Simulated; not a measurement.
## Band gap of WS2 (2H monolayer) from density functionals to GW

Wanted: a ladder of band gaps for WS2 (2H monolayer), cheapest first.

Method: density functionals, hybrids and G0W0, plane waves, PAW.

**Experimental background.**

- Gap 2.238 ± 0.003 eV: free-particle direct gap at K; magneto-absorption of Rydberg excitons; 4 K; monolayer (exfoliated monolayer encapsulated in hBN) (“Revealing exciton masses and dielectric properties of monolayer semiconductors with high magnetic fields”, 2019, pmc:6744484).

- Gap 2.14 eV: transport (quasiparticle) gap of monolayer from electron and hole threshold voltage difference; ionic liquid gated FET transport; 240 K; monolayer (exfoliated monolayer on SiO2/Si covered by DEME-TFSI ionic liquid) (“Mono- and Bilayer WS2 Light-Emitting Transistors”, 2014, arxiv:1403.7551).

- Gap 2.019 eV: optical gap, exciton PL peak after stabilisation in air; photoluminescence; 300 K; monolayer (passivated exfoliated monolayer after storage in air) on SiO2/Si (“Synchronized Photoluminescence and Electrical Mobility Enhancement in 2D WS2 through Sequence-Specific Chemical Passivation”, 2024, pmc:11673568).

- Gap 2.73 eV: single-particle (quasiparticle) direct gap at K; two-photon photoluminescence excitation; monolayer (mechanically exfoliated monolayer) (“Exciton Binding Energy of Monolayer WS2”, 2014, arxiv:1403.5108).

- Gap 2.084 eV: optical gap, bright neutral exciton X0 (1s) energy from PL; photoluminescence; monolayer (exfoliated monolayer encapsulated in hexagonal BN, cryogenic temperature) (“Filtering the photoluminescence spectra of atomically thin semiconductors with graphene”, 2019, arxiv:1908.10690).

This is a selection; 30 further reports are not listed.

Most raw output is cut from this account.

## 1. Set-up

The cell holds 3 atoms: 1 W and 2 S. Its edges and angles: a = 3.159 Å, b = 3.159 Å, c = 29.500 Å, α = 90.0°, β = 90.0°, γ = 120.0°. Vacuum lies along c.

The structure was relaxed with PBE-D3(BJ). At the settings of the band run the largest force is still 0.10 eV/Å. The runs that relaxed it are not among those shown. Spin-orbit coupling is left out unless a step names it. The default PAW set here is soft_2. Its files were made with PBE. The Coulomb interaction is cut off across the vacuum.

## 2. PBE on the 9×9×1 mesh

Levels along a band path, at the cheap level, show where the edges lie and whether the meshes to come will hold them.

This step: DFT, PBE, plane waves, PAW.

File input.yaml:

```yaml
crystal:
  lattice:
    - [3.1593966215, 0.0, 0.0]
    - [-1.5796983107, 2.7361177348, 0.0]
    - [0.0, 0.0, 29.5]
  atoms:
    - { symbol: W, position: [0.3333333333, 0.6666666667, 0.5] }
    - { symbol: S, position: [0.6666666667, 0.3333333333, 0.5534272555] }
    - { symbol: S, position: [0.6666666667, 0.3333333333, 0.4465727445] }
  periodic: [true, true, false]
kpoints:
  mp_grid: { grid: [9, 9, 1] }
  band_path:
    path:
      - [0, 0, 0]
      - [0.5, 0, 0]
      - [0.3333333333333, 0.3333333333333, 0]
      - [0, 0, 0]
    npoints: 6
hamiltonian:
  xc: pbe
scf:
  occupations: { method: fermi_dirac, width: 0.02 }
  n_extra_bands: 5
output:
  eigenvalues: true
  forces: true
  stress: true
  write_density: true
  write_potential: true
  elf: true
  volumetric_format: npy
```

Command:

```bash
dft run input.yaml --threads 3 --pin off --max-ram 64512MiB --backend cuda --events-out ev --progress --plain --runs-dir out --devices 1 --max-vram 24GiB  # rebuilt from the run's record
```

Elapsed: 2.5 s, on 1 × NVIDIA H100 80GB HBM3 (shared by 3 runs) with 3 threads of AMD EPYC 7R13 (Zen 3), shared host; peak memory 1 GiB; 3.2 s of CPU time.

This step gave:

| Quantity | Value |
| --- | --- |
| filled bands | 13 |
| gap | 1.920 eV |
| valence top at | K |
| conduction bottom at | K |
| least direct gap | 1.920 eV |
| cell height | 29.5 Å |
| thickness between outer atoms | 3.152 Å |
| ionisation potential (top face) | 5.686 eV |
| electron affinity (top face) | 3.766 eV |

The gap is direct, at (0.333, 0.333, 0.000).

## 3. PBE+SOC on the 9×9×1 mesh

Spin-orbit coupling can split or shift the edges; a non-collinear run measures by how much.

This step: DFT, PBE with spin-orbit coupling, plane waves, PAW.

input.yaml, the sections that differ from step 2:

```yaml
kpoints:
  mp_grid: { grid: [9, 9, 1] }
  band_path:
    path: [[0.0, 0.0, 0.0], [0.5, 0.0, 0.0], [0.3333333333, 0.3333333333, 0.0]]
    npoints: 1
scf:
  occupations: { method: fixed }
  n_extra_bands: 10
magnetization:
  noncollinear: true
  spin_orbit: true
output:
  eigenvalues: true
  forces: true
  stress: true
# crystal, hamiltonian: as in step 2
```

Wall time 3.2 s (1 × NVIDIA H100 80GB HBM3 (shared by 3 runs) with 3 threads); peak memory 1.1 GiB; 4.5 s of CPU time.

Numbers from this step:

```
gap                             : 1.661 eV
valence top at                  : K
conduction bottom at            : K
least direct gap                : 1.661 eV
cell height                     : 29.5 Å
thickness between outer atoms   : 3.152 Å
ionisation potential (top face) : 5.467 eV
electron affinity (top face)    : 3.806 eV
```

The gap stands −0.26 eV against PBE.

## 4. HSE06 on the 9×9×1 mesh

HSE06 mixes in a quarter of exact exchange at short range. Exchange couples all pairs of k points, which makes a full band path dear, so levels are read on the mesh and at chosen points.

This step: DFT, HSE06, plane waves, PAW.

input.yaml, as its differences from that of step 3:

```diff
@@ -16,12 +16,7 @@
 hamiltonian:
-  xc: pbe
+  xc: hse06
 scf:
   occupations: { method: fixed }
-  n_extra_bands: 10
-magnetization:
-  noncollinear: true
-  spin_orbit: true
+  n_extra_bands: 5
 output:
   eigenvalues: true
-  forces: true
-  stress: true
```

Wall time 10 s (1 × NVIDIA H100 80GB HBM3 (shared by 3 runs) with 3 threads); peak memory 1.6 GiB.

This step gave:

```yaml
gap: 2.415 eV
valence_top_at: K
conduction_bottom_at: K
least_direct_gap: 2.415 eV
ionisation_potential_top_face: 6.091 eV
electron_affinity_top_face: 3.676 eV
```

The gap stands +0.50 eV against PBE.

## 5. G0W0@PBE, 9×9×1 mesh, 414 empty bands, screening to 80 eV

Now the one-shot GW correction: screening in the RPA, then the self-energy of the levels asked for.

This step: G0W0 on PBE, plane waves, PAW.

input.yaml, as its differences from that of step 4:

```diff
@@ -12,11 +12,12 @@
   mp_grid: { grid: [9, 9, 1] }
-  band_path:
-    path: [[0.0, 0.0, 0.0], [0.5, 0.0, 0.0], [0.3333333333, 0.3333333333, 0.0]]
-    npoints: 1
 hamiltonian:
-  xc: hse06
+  xc: pbe
 scf:
   occupations: { method: fixed }
-  n_extra_bands: 5
-output:
-  eigenvalues: true
+  convergence: { dr2_threshold: 1.0e-10 }
+gw:
+  n_empty_bands: 414
+  ecut_chi: 80.0
+  qp_bands: [v2, c2]
+  qp_kpoints: band_edges
+  screening: { model: contour_deformation }
```

The job ended after 26 s (1 × NVIDIA H100 80GB HBM3 (shared by 3 runs) with 3 threads; peak memory 2 GiB).

Numbers from this step:

```
bands summed                                 : 427
plane waves in the screening matrix          : 391
G0W0 gap on the mesh                         : 2.745 eV
k of the valence top                         : 0.3333, 0.3333, 0
k of the conduction bottom                   : 0.3333, 0.3333, 0
starting gap on the mesh                     : 1.920 eV
least direct G0W0 gap on the computed points : 2.745 eV
```

The gap on the mesh goes from 1.92 eV to 2.74 eV, a correction of +0.82 eV. Between the two edge states, bare exchange in place of the xc potential would open the gap by 4.74 eV, and correlation takes back 3.92 eV.

## 6. Gap and cost by level

Times are wall times on 1 × NVIDIA H100 80GB HBM3 (shared by 3 runs) with 3 threads of AMD EPYC 7R13 (Zen 3), shared host, good to a factor of about two. G0W0 rows are gaps on the mesh, lowered by the amount that the mesh misses the start's edges, a rough step that assumes the same correction there, and left as they are where G0W0 moved an edge. Each GW time includes its own self-consistent start, and the row with a band path holds that path's cost.

```csv
level,mesh,"empty bands, cutoff",gap (eV),least direct gap (eV),time
PBE,9×9×1,-,1.92,1.92,2.5 s
PBE+SOC,9×9×1,-,1.66,1.66,3.2 s
HSE06,9×9×1,-,2.42,2.42,10 s
G0W0@PBE,9×9×1,"414, 80 eV",2.74,-,26 s
```

## 7. What came out

| Quantity | Value |
| --- | --- |
| PBE | 1.92 eV |
| PBE+SOC | 1.66 eV |
| HSE06 | 2.42 eV |
| G0W0@PBE | 2.74 eV (427 bands) |
| how G0W0 is read | gap on the mesh, lowered by the amount that the mesh misses the start's edges, a rough step that assumes the same correction there |
| known limits | not at the basis limit; coarse mesh for a sheet; no spin-orbit coupling |

**Reading.** No functional comes within 0.25 eV of G0W0@PBE. Of the functionals, HSE06 lies nearest G0W0@PBE (−0.33 eV), at 0.38 times its time. Spin-orbit coupling changes the PBE gap by −0.26 eV; only rows marked SOC hold it. Against experiment, by G0W0@PBE: the direct gap of 2.74 eV lies +0.51 eV from the measured 2.238 ± 0.003 eV (electronic, 4 K, encapsulated, 2019); the gap of 2.74 eV lies +0.60 eV from the measured 2.14 eV (transport, 240 K, 2014); the direct gap of 2.74 eV lies +0.73 eV from the measured 2.019 eV (exciton, 300 K, on SiO2/Si, 2024); the direct gap of 2.74 eV lies +0.01 eV from the measured 2.73 eV (electronic, 2014); the direct gap of 2.74 eV lies +0.66 eV from the measured 2.084 eV (exciton, encapsulated, 2019). An exciton line or allowed optical edge lies below the quasiparticle gap by the binding energy; a forbidden edge can push the onset above it. The computed sheet is free-standing; a substrate or cover screens it further and lowers both gap and binding, while the exciton line moves little. The calculation has static nuclei and no excitons; a measured gap holds zero-point and thermal motion, which mostly lowers it. With atoms this heavy the missing spin-orbit coupling can matter too. Bands and cutoff are finite, so the gap is not at the basis limit. The miss can reach some tenths of an eV and take either sign; the mesh is an error of its own. The mesh in the plane is coarse for a sheet; gap and any exciton binding can still move on denser ones.

[Paths, hosts, dates, memory and timing lines, banners, echoed tables and standing remarks are left out of the program output.]

[Logs are printed without paths, hosts, clocks, repeated set-up lines and the standing remarks that a program may print on its own settings, such as how far it seeks lower states.]

[Runs of the session that timed out or met a known fault of the program may be left out.]

[Cells called generated may have been cut or substituted from an entry of the Crystallography Open Database or the Materials Project.]

[Hosts, paths, dates, database ids (printed as entryN), source tags and the programs' standing remarks are cut or masked in the printed files.]
